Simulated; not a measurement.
# Mn3GaC: parallel and opposed starts, part 2 of 2

A self-consistent run ends on one state, which hangs on the start. Several orders of Mn3GaC are therefore started and their energies compared.

Plane-wave spin-polarised DFT; first run at PBE; each input names its own settings.

So far, largest site moment (μB): step 2 (run 1 (ferro +++)) 1.71; step 3 (order 2, typed as antiferro q=(0,0,1/2) +−+−+−) 1.86; step 4 (run 3 (antiferro q=(0,1/2,1/2) +−+−+−)) 2.13.

## Step 5: Order 4, typed as antiferro q=(0,0,1/2) +−−++−

Level of this step: PBE; plane-wave spin-polarised DFT, collinear, PAW, self-consistent single point; PAW set soft_1.

This order needs a doubled cell of 10 atoms.

File input.yaml:

```yaml
crystal:
  lattice:
    - [3.896, 0.0, 0.0]
    - [0.0, 3.896, 0.0]
    - [0.0, 0.0, 7.792]
  atoms:
    - { symbol: Mn, position: [0.0, 0.5, 0.25], spin: 3.5 }
    - { symbol: Mn, position: [0.0, 0.5, 0.75], spin: -3.5 }
    - { symbol: Mn, position: [0.5, 0.0, 0.25], spin: -3.5 }
    - { symbol: Mn, position: [0.5, 0.0, 0.75], spin: 3.5 }
    - { symbol: Mn, position: [0.5, 0.5, 0.0], spin: 3.5 }
    - { symbol: Mn, position: [0.5, 0.5, 0.5], spin: -3.5 }
    - { symbol: Ga, position: [0.0, 0.0, 0.0] }
    - { symbol: Ga, position: [0.0, 0.0, 0.5] }
    - { symbol: C, position: [0.5, 0.5, 0.25] }
    - { symbol: C, position: [0.5, 0.5, 0.75] }
magnetization:
  spin_polarized: true
kpoints:
  mp_grid: { grid: [8, 8, 4] }
hamiltonian:
  xc: pbe
  pseudopotentials: { kind: paw, paw: { folder: soft_1 } }
scf:
  occupations: { method: fermi_dirac, width: 0.05 }
  lower_state_search: "off"
checkpoint:
  write: ground.run
  compress: false
  write_wavefunctions: false
  write_every: 100000
```

Launch:

```sh
$ dft run input.yaml --threads 4 --pin off --max-ram 8192MiB --backend cpu --events-out ev --progress --plain --runs-dir out
```

Numbers of over 12 decimals in the logs are rounded to 6 here.

Output:

```text
[...]
Crystal: 10 atoms, lattice volume = 118.273 Å³
Basis set: ecut = 420 eV, 2355 PW (Γ)
Bands: 87, of which v1, the nominal top of the filled ones, is band 62 counted from 1 (61 counted from 0)
Symmetry: 8 space group operations
[...]
k-points: 45 of 256 (time reversal used)
[...]
Starting moments: Σ|m| = 21 μB on 6 of 10 sites
[...]
k-point 0 ↑: bands = [... 58 lower, 14.9052, 15.1226, 15.2211, 15.6098, 15.7019, 15.7019, 15.8932, 16.6395, ... 21 higher]
  k-point 1 ↑: bands = [... 58 lower, 14.9399, 15.0934, 15.2430, 15.5376, 15.6504, 15.6504, 16.0537, 16.5606, ... 21 higher]
  k-point 2 ↑: bands = [... 58 lower, 15.0179, 15.0209, 15.3357, 15.3358, 15.6013, 15.6013, 16.3424, 16.3431, ... 21 higher]
  k-point 44 ↓: bands = [... 58 lower, 14.6311, 14.6311, 14.7939, 14.7941, 15.1869, 15.1877, 15.9219, 15.9233, ... 21 higher]
[key lines of the parts left out:]
SCF converged after 54 iterations
Magnetization: 0.0000 μB (62.0000 up, 62.0000 down)
Free energy (F): -31461.720522 eV
Fermi energy:    15.356586 eV
```

Run time: 4 min. Hardware: 4 threads of Arm Neoverse V1, shared host; peak memory 1.7 GiB.

The run ends antiferromagnetic, with moments up to 2.05 μB; some typed moments fell under 0.15 μB, 11.0 meV an atom above the first run in free energy.

## Step 6: Start 5: antiferro q=(1/2,1/2,1/2) +−+−+−

This order needs a doubled cell of 10 atoms.

This run holds the same structure in another cell (a 3.896 → 7.792 Å, b 3.896 → 5.510 Å, c 7.792 → 5.510 Å, α 90.0 → 60.0°, β 90.0 → 45.0°, γ 90.0 → 45.0°).

input.yaml, the sections that differ from step 5:

```yaml
crystal:
  lattice:
    - [7.792, 0.0, 0.0]
    - [3.896, 3.896, 0.0]
    - [3.896, 0.0, 3.896]
  atoms:
    - { symbol: Mn, position: [0.5, 0.5, 0.5], spin: 3.5 }
    - { symbol: Mn, position: [0.0, 0.5, 0.5], spin: -3.5 }
    - { symbol: Mn, position: [0.0, 0.0, 0.5], spin: 3.5 }
    - { symbol: Mn, position: [0.5, 0.0, 0.5], spin: -3.5 }
    - { symbol: Mn, position: [0.0, 0.5, 0.0], spin: 3.5 }
    - { symbol: Mn, position: [0.5, 0.5, 0.0], spin: -3.5 }
    - { symbol: Ga, position: [0.0, 0.0, 0.0] }
    - { symbol: Ga, position: [0.5, 0.0, 0.0] }
    - { symbol: C, position: [0.75, 0.5, 0.5] }
    - { symbol: C, position: [0.25, 0.5, 0.5] }
kpoints:
  mp_grid: { grid: [4, 8, 8] }
# magnetization, hamiltonian, scf, checkpoint: as in step 5
```

Output:

```text
[...]
Crystal: 10 atoms, lattice volume = 118.273 Å³
Basis set: ecut = 420 eV, 2277 PW (Γ)
Bands: 87, of which v1, the nominal top of the filled ones, is band 62 counted from 1 (61 counted from 0)
Symmetry: 12 space group operations
[...]
k-points: 35 of 256
[...]
Starting moments: Σ|m| = 21 μB on 6 of 10 sites
[...]
Free energy (F): -31461.840555 eV
[...]
Internal energy: -31461.754245 eV  (E = F + TS)
E sigma→0 (E₀):  -31461.797400 eV
Entropy (-TS):   -0.086310 eV (-8.631 meV/atom)
Fermi energy:    15.308456 eV
[...]
[key lines of the parts left out:]
SCF converged after 15 iterations
Magnetization: 0.0000 μB (62.0000 up, 62.0000 down)
```

The job ended after 12 s (4 threads; peak memory 0.86 GiB; 45 s of CPU time).

The run ends antiferromagnetic, with moments up to 1.57 μB, 0.988 meV an atom below the first run in free energy.

## Step 7: Start 6: ferri ++−

input.yaml, the sections that differ from step 6:

```yaml
crystal:
  lattice:
    - [3.896, 0.0, 0.0]
    - [0.0, 3.896, 0.0]
    - [0.0, 0.0, 3.896]
  atoms:
    - { symbol: Mn, position: [0.0, 0.5, 0.5], spin: 3.5 }
    - { symbol: Mn, position: [0.5, 0.0, 0.5], spin: 3.5 }
    - { symbol: Mn, position: [0.5, 0.5, 0.0], spin: -3.5 }
    - { symbol: Ga, position: [0.0, 0.0, 0.0] }
    - { symbol: C, position: [0.5, 0.5, 0.5] }
kpoints:
  mp_grid: { grid: [8, 8, 8] }
# magnetization, hamiltonian, scf, checkpoint: as in step 6
```

Output:

```text
[...]
Crystal: 5 atoms, lattice volume = 59.137 Å³
Basis set: ecut = 420 eV, 1189 PW (Γ)
Bands: 44, of which v1, the nominal top of the filled ones, is band 31 counted from 1 (30 counted from 0)
Symmetry: 16 space group operations
[...]
k-points: 75 of 512
[...]
Starting moments: Σ|m| = 10.5 μB on 3 of 5 sites
[...]
Absolute magnetization: 5.9484 μB (∫|ρ↑−ρ↓|, with the PAW one-centre terms)
[...]
Per-site moments (μB) at R_I (Å): [(1.358275, 0.80355), (1.358275, 0.80355), (-2.112544, 0.80355), (-0.035640, 1.136391), (-0.025303, 0.80355)]
Free energy (F): -15730.869266 eV
[...]
Internal energy: -15730.837429 eV  (E = F + TS)
E sigma→0 (E₀):  -15730.853347 eV
Entropy (-TS):   -0.031837 eV (-6.367 meV/atom)
Fermi energy:    15.348200 eV
[...]
[key lines of the parts left out:]
SCF converged after 18 iterations
Magnetization: 0.6043 μB (31.3021 up, 30.6979 down)
```

Wall time 12 s (4 threads); peak memory 0.56 GiB; 47 s of CPU time.

The run ends ferrimagnetic, with moments up to 2.11 μB, 9.21 meV an atom above the first run in free energy.

## Step 8: The states side by side

Lowest of the starts tried; no proof of the ground state; «order kept» is no where a typed moment turned over or fell under 0.15 μB. Ranking, by row:

| typed order | final state | order kept | energy over the lowest (meV an atom) | energy (meV a magnetic atom) | largest moment (μB) | net moment (μB a cell) | atoms |
| --- | --- | --- | --- | --- | --- | --- | --- |
| antiferro q=(1/2,1/2,1/2) +-+-+- | antiferromagnetic | yes | 0 | 0 | 1.571 | 0 | 10 |
| ferro +++ | ferromagnetic | yes | 0.988 | 1.647 | 1.706 | 5.545 | 5 |
| antiferro q=(0,1/2,1/2) +-+-+- | antiferromagnetic | yes | 2.121 | 3.535 | 2.128 | 0 | 10 |
| antiferro q=(0,0,1/2) +-+-+- | antiferromagnetic | yes | 5.105 | 8.509 | 1.858 | 0 | 10 |
| ferri ++- | ferrimagnetic | yes | 10.2 | 17 | 2.113 | 0.604 | 5 |
| antiferro q=(0,0,1/2) +--++- | antiferromagnetic | no | 12 | 20.01 | 2.051 | 0 | 10 |

## Step 9: Results

* lowest state found: antiferromagnetic (typed antiferro q=(1/2,1/2,1/2) +−+−+−)
* largest site moment in that state: 1.57 μB
* net moment a cell in that state: 0 μB
* next state: ferromagnetic, 1.65 meV a magnetic atom higher

**Reading.** Of the runs that finished, the antiferromagnetic state from the start «antiferro q=(1/2,1/2,1/2) +−+−+−» lies lowest, with moments up to 1.57 μB, 1.6 meV a magnetic atom below the next, a ferromagnetic state. The two lowest states lie so close that the mesh, the functional or spin–orbit coupling could swap them. 1 of 6 starts lost or turned typed moments, so their energies belong to the state reached, not the one typed. These are free energies at a smearing of 0.05 eV; extrapolated to zero width the step to the next state is 2.91 meV a magnetic atom.

To bear in mind: Only free energies at a smearing of 0.05 eV are compared; with states at the Fermi level the differences shift at zero width. Only 6 distinct end states were reached, which is no proof of the ground state: further patterns and wavevectors are not in the ranking. The cell is a database entry; whether it is the phase that this substance takes at low temperature was not checked, so the results belong to this structure alone. The program's own search for lower states was off in the run that this rests on.

[Logs and program files are shortened in this print: banners, set-up blocks, solver, clock and traceback lines can be left out without a mark of their own.]

[Logs are printed without paths, hosts, clocks, repeated set-up lines and the standing remarks that a program may print on its own settings, such as how far it seeks lower states.]

[Hosts, paths, dates, database ids (printed as entryN), source tags and the programs' standing remarks are cut or masked in the printed files.]

[Where a cell is said to come from a database of computed structures, the database is the Materials Project.]
